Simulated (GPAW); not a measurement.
## Energy-loss spectra of PtSe2 (Sudovikovite) at finite momentum

What would EELS show for PtSe2 (Sudovikovite) at finite q? The cell comes from an older database entry, whose edges can differ from later determinations, mostly by under a per cent.

Program: GPAW 26.7.0. Level of theory: DFT, PBE, plane-wave PAW (GPAW data sets), scalar-relativistic, RPA, finite momentum transfer. Results are calculated unless marked as measured.

The database entry behind the starting cell has ideal inner coordinates that were not refined, so it need not match the best structure at ambient conditions.

### Step 1. The starting structure

The structure is trigonal, space group P-3m1 (No. 164). Conventional cell: a = 3.724 Å, b = 3.724 Å, c = 5.062 Å, α = 90.00°, β = 90.00°, γ = 120.00°. Nearest to Pt lie 6 Se at 2.49 Å. Nearest to Se lie 3 Pt at 2.49 Å. Farther neighbours and most contacts between anions are not listed.

As a file:

```xyz
3
Lattice="3.7240 0.0000 0.0000 -1.8620 3.2251 0.0000 0.0000 0.0000 5.0620" Properties=species:S:1:pos:R:3 pbc="T T T"
Pt    0.0000    0.0000    0.0000
Se    1.8620    1.0750    3.7965
Se    0.0000    2.1501    1.2655
```

### Step 2. Bands for the response

The response needs many more empty bands than the density does.

This step: DFT, PBE, plane-wave PAW (GPAW data sets), scalar-relativistic, bands at fixed density (GPAW 26.7.0).

File nscf.py:

```python
from ase.dft.bandgap import bandgap
from gpaw import GPAW, FermiDirac

calc = GPAW('gs.gpw').fixed_density(kpts={'size': (15, 15, 9), 'gamma': True}, nbands=65, convergence={'bands': 59},
                                    occupations=FermiDirac(0.05), txt='nscf.txt')
print('gap (eV)', bandgap(calc, output=None)[0])
print('direct gap (eV)', bandgap(calc, direct=True, output=None)[0])
print('top band over the Fermi level (eV)', min(calc.get_eigenvalues(kpt=k)[58] for k in range(len(calc.get_ibz_k_points()))) - calc.get_fermi_level())
calc.write('full.gpw', mode='all')
```

On the command line:

```sh
OMP_NUM_THREADS=1 python nscf.py
```

Numbers of over 12 decimals in the logs are rounded to 6 here.

What it wrote:

```text
Diagonalizing LCAO Hamiltonian
Converting LCAO to pw mode
convergence criteria:
- Maximum integral of absolute [eigenst]ate change: 4e-08 eV^2 / valence electron
maximum number of iterations: 150

SCF iterations
|iter     |      energy | eigst |  dens |
|iter:   1||             | +3.70 |       |
|iter:   2||             | +2.47 |       |
|iter:   3||             | +1.25 |       |
[...]
|iter:  14||             | -6.95 |       |
|iter:  15||             | -7.29 |       |
|iter:  16||             | -7.57c|       |
SCF steps: 16
  __  _  _
 | _ |_)|_||  |
 |__||  | ||/\| - 26.7.0

Versions:
  Python: 3.12.14
  ASE:    3.29.0
  Numpy:  2.5.5
  Scipy:  1.18.1
  Libxc:  7.0.0

Input parameters:
  mode=PW(ecut=500.0),
  convergence={'bands': 59},
  gpts=array([20, 20, 27]),
  kpts=MonkhorstPack(size=(15, 15, 9), gamma=True),
  maxiter=150,
  nbands=65,
  occupations=Occupations(name='fermi-dirac', width=0.05, fixmagmom=False),
  parallel={},
  xc=XC(name='PBE')

--- standard output ---
gap (eV) 0.0
direct gap (eV) 0.0
top band over the Fermi level (eV) 38.274815
```

Wall time 8.4 min (1 thread of Arm Neoverse V1, shared host); peak memory 0.56 GiB.

### Step 3. Loss at finite momentum

At finite momentum transfer the loss function −Im 1/ε shows plasmons and single-particle transitions.

This step: DFT, PBE, plane-wave PAW (GPAW data sets), scalar-relativistic, RPA, finite momentum transfer (GPAW 26.7.0).

File eels.py:

```python
import numpy as np
from gpaw.response.df import DielectricFunction

df = DielectricFunction('full.gpw', frequencies={'type': 'nonlinear', 'domega0': 0.03, 'omega2': 8},
                        ecut=50,
                        eta=0.15,
                        nbands=59,
                        txt='df.txt')
for i, q_c in enumerate([[0.0666666667, 0.0000000000, 0.0000000000], [0.1333333333, 0.0000000000, 0.0000000000], [0.2000000000, 0.0000000000, 0.0000000000], [0.2666666667, 0.0000000000, 0.0000000000], [0.3333333333, 0.0000000000, 0.0000000000], [0.4000000000, 0.0000000000, 0.0000000000]]):
    df.get_eels_spectrum(xc='RPA', q_c=np.array(q_c), filename=f'eels_{i}.csv')
```

On the command line:

```sh
OMP_NUM_THREADS=1 python eels.py
```

What it wrote:

```text
Using integrator: PointIntegrator
NonLinearFrequencyDescriptor(from 0.000 to 96.040 eV, 537 points)
Nonperiodic BCs:  [False False False]
Using integrator: PointIntegrator
NonLinearFrequencyDescriptor(from 0.000 to 96.040 eV, 537 points)
Nonperiodic BCs:  [False False False]
Using integrator: PointIntegrator

Calculating chi0 body with:
    Ground state adapter containing:
    Number of spins: 1
    Number of kpoints: 2025
    Number of irreducible kpoints: 211
    Number of completely occupied states: 13
    Number of partially occupied states: 16

    Linear response parametrization:
    q_c: [0.0666666667, 0.0, 0.0]
    Number of frequency points: 537
    Planewave cutoff: 50.0
    Number of bands: 59
    Number of planewaves: 49
    Broadening (eta): 0.15

Integrating chi0 body.

Symmetries of q_c:
    Direct symmetries (Uq -> q): 2
    Indirect symmetries (TUq -> q): 0
In total 2 allowed symmetries.

1080 groups of equivalent kpoints. 46.666667% reduction.

Integral kind: spectral function
```

Run time: 13 min. Hardware: 1 thread; peak memory 0.32 GiB.

Numbers from this step:

| Quantity | Value |
| --- | --- |
| centre of weight of the strongest loss peak in the window | 23.38 eV |

The momentum lies along (0.87, 0.50, 0.00); sum at mesh points, not converged in k. Loss function −Im 1/ε(q,E) against energy loss; read off at these points:

| energy loss (eV) | q = 0.13 Å⁻¹ | q = 0.26 Å⁻¹ | q = 0.39 Å⁻¹ | q = 0.52 Å⁻¹ | q = 0.65 Å⁻¹ | q = 0.78 Å⁻¹ |
| --- | --- | --- | --- | --- | --- | --- |
| 0.0 | 0 | 0 | 0 | 0 | 0 | 0 |
| 1.0 | 0.0145 | 0.0147 | 0.0115 | 0.00997 | 0.00828 | 0.00781 |
| 2.0 | 0.0371 | 0.0314 | 0.0277 | 0.0287 | 0.0281 | 0.0276 |
| 3.0 | 0.0571 | 0.0518 | 0.0522 | 0.0526 | 0.0516 | 0.0511 |
| 4.0 | 0.120 | 0.117 | 0.103 | 0.0937 | 0.0964 | 0.0902 |
| 5.0 | 0.182 | 0.178 | 0.171 | 0.156 | 0.135 | 0.113 |
| 6.0 | 0.145 | 0.146 | 0.146 | 0.145 | 0.123 | 0.108 |
| 7.0 | 0.148 | 0.148 | 0.152 | 0.175 | 0.182 | 0.165 |
| 8.0 | 0.176 | 0.188 | 0.206 | 0.212 | 0.227 | 0.246 |
| 9.0 | 0.278 | 0.289 | 0.265 | 0.241 | 0.218 | 0.221 |
| 10.0 | 0.405 | 0.345 | 0.296 | 0.263 | 0.227 | 0.208 |
| 11.0 | 0.349 | 0.334 | 0.313 | 0.293 | 0.286 | 0.250 |
| 12.0 | 0.318 | 0.322 | 0.329 | 0.323 | 0.318 | 0.303 |
| 13.0 | 0.374 | 0.386 | 0.381 | 0.372 | 0.353 | 0.334 |
| 14.0 | 0.503 | 0.482 | 0.472 | 0.445 | 0.408 | 0.382 |
| 15.0 | 0.597 | 0.581 | 0.558 | 0.532 | 0.490 | 0.450 |
| 16.0 | 0.675 | 0.652 | 0.623 | 0.582 | 0.526 | 0.481 |
| 17.0 | 0.758 | 0.723 | 0.683 | 0.663 | 0.617 | 0.580 |
| 18.0 | 0.902 | 0.916 | 0.888 | 0.837 | 0.790 | 0.728 |
| 19.0 | 1.25 | 1.21 | 1.16 | 1.06 | 0.952 | 0.830 |
| 20.0 | 1.56 | 1.50 | 1.41 | 1.29 | 1.17 | 1.01 |
| 21.0 | 1.81 | 1.70 | 1.61 | 1.49 | 1.36 | 1.25 |
| 22.0 | 1.92 | 1.88 | 1.79 | 1.70 | 1.59 | 1.42 |
| 23.0 | 1.84 | 1.79 | 1.72 | 1.63 | 1.53 | 1.41 |
| 24.0 | 2.06 | 1.98 | 1.91 | 1.78 | 1.67 | 1.55 |
| 24.2 | 2.04 | 2.03 | 1.94 | 1.81 | 1.70 | 1.57 |
| 24.3 | 2.02 | 2.03 | 1.93 | 1.82 | 1.71 | 1.59 |
| 24.8 | 1.90 | 1.87 | 1.89 | 1.86 | 1.78 | 1.68 |
| 25.0 | 1.86 | 1.83 | 1.86 | 1.85 | 1.81 | 1.72 |
| 26.0 | 1.67 | 1.69 | 1.67 | 1.62 | 1.60 | 1.59 |
| 27.0 | 1.44 | 1.42 | 1.42 | 1.43 | 1.43 | 1.43 |
| 28.0 | 1.18 | 1.19 | 1.16 | 1.17 | 1.17 | 1.17 |
| 29.0 | 1.04 | 1.07 | 1.08 | 1.06 | 1.03 | 1.01 |
| 30.0 | 0.809 | 0.838 | 0.880 | 0.896 | 0.860 | 0.855 |
| 31.0 | 0.711 | 0.710 | 0.717 | 0.740 | 0.773 | 0.778 |
| 32.0 | 0.621 | 0.616 | 0.615 | 0.626 | 0.658 | 0.691 |
| 33.0 | 0.515 | 0.529 | 0.545 | 0.563 | 0.574 | 0.601 |
| 34.0 | 0.438 | 0.445 | 0.468 | 0.485 | 0.514 | 0.546 |
| 35.0 | 0.401 | 0.408 | 0.418 | 0.446 | 0.473 | 0.503 |
| 36.0 | 0.341 | 0.346 | 0.368 | 0.394 | 0.426 | 0.470 |

The loss function −Im 1/ε(q,E) (q = 0.13 Å⁻¹) has its highest peak at 24.0 eV.

### Step 4. Summary of results

- centre of weight of the strongest loss peak in the window (loss at finite momentum, q = 0.13 per Å): 23.4 eV

At q = 0.13 Å⁻¹ the loss function has distinct maxima near 9.8 eV, 22.1 eV and 24.0 eV. Loss at finite momentum: the centre of weight of the main loss peak, taken over the points above half height, moves from 23.4 eV at q = 0.13 Å⁻¹ to 24.5 eV at 0.78 Å⁻¹. Heights and fine structure depend on the k-mesh and the broadening typed. Spin-orbit coupling is left out although heavy atoms are present. The window ends at 36 eV, and stronger loss can lie above it. 

[Machine, clock and banner lines and Python warnings are left out of the logs.]

[Logs are printed without paths, hosts, clocks, repeated set-up lines and the standing remarks that a program may print on its own settings, such as how far it seeks lower states.]

[Hosts, paths, dates, database ids (printed as entryN), source tags and the programs' standing remarks are cut or masked in the printed files.]
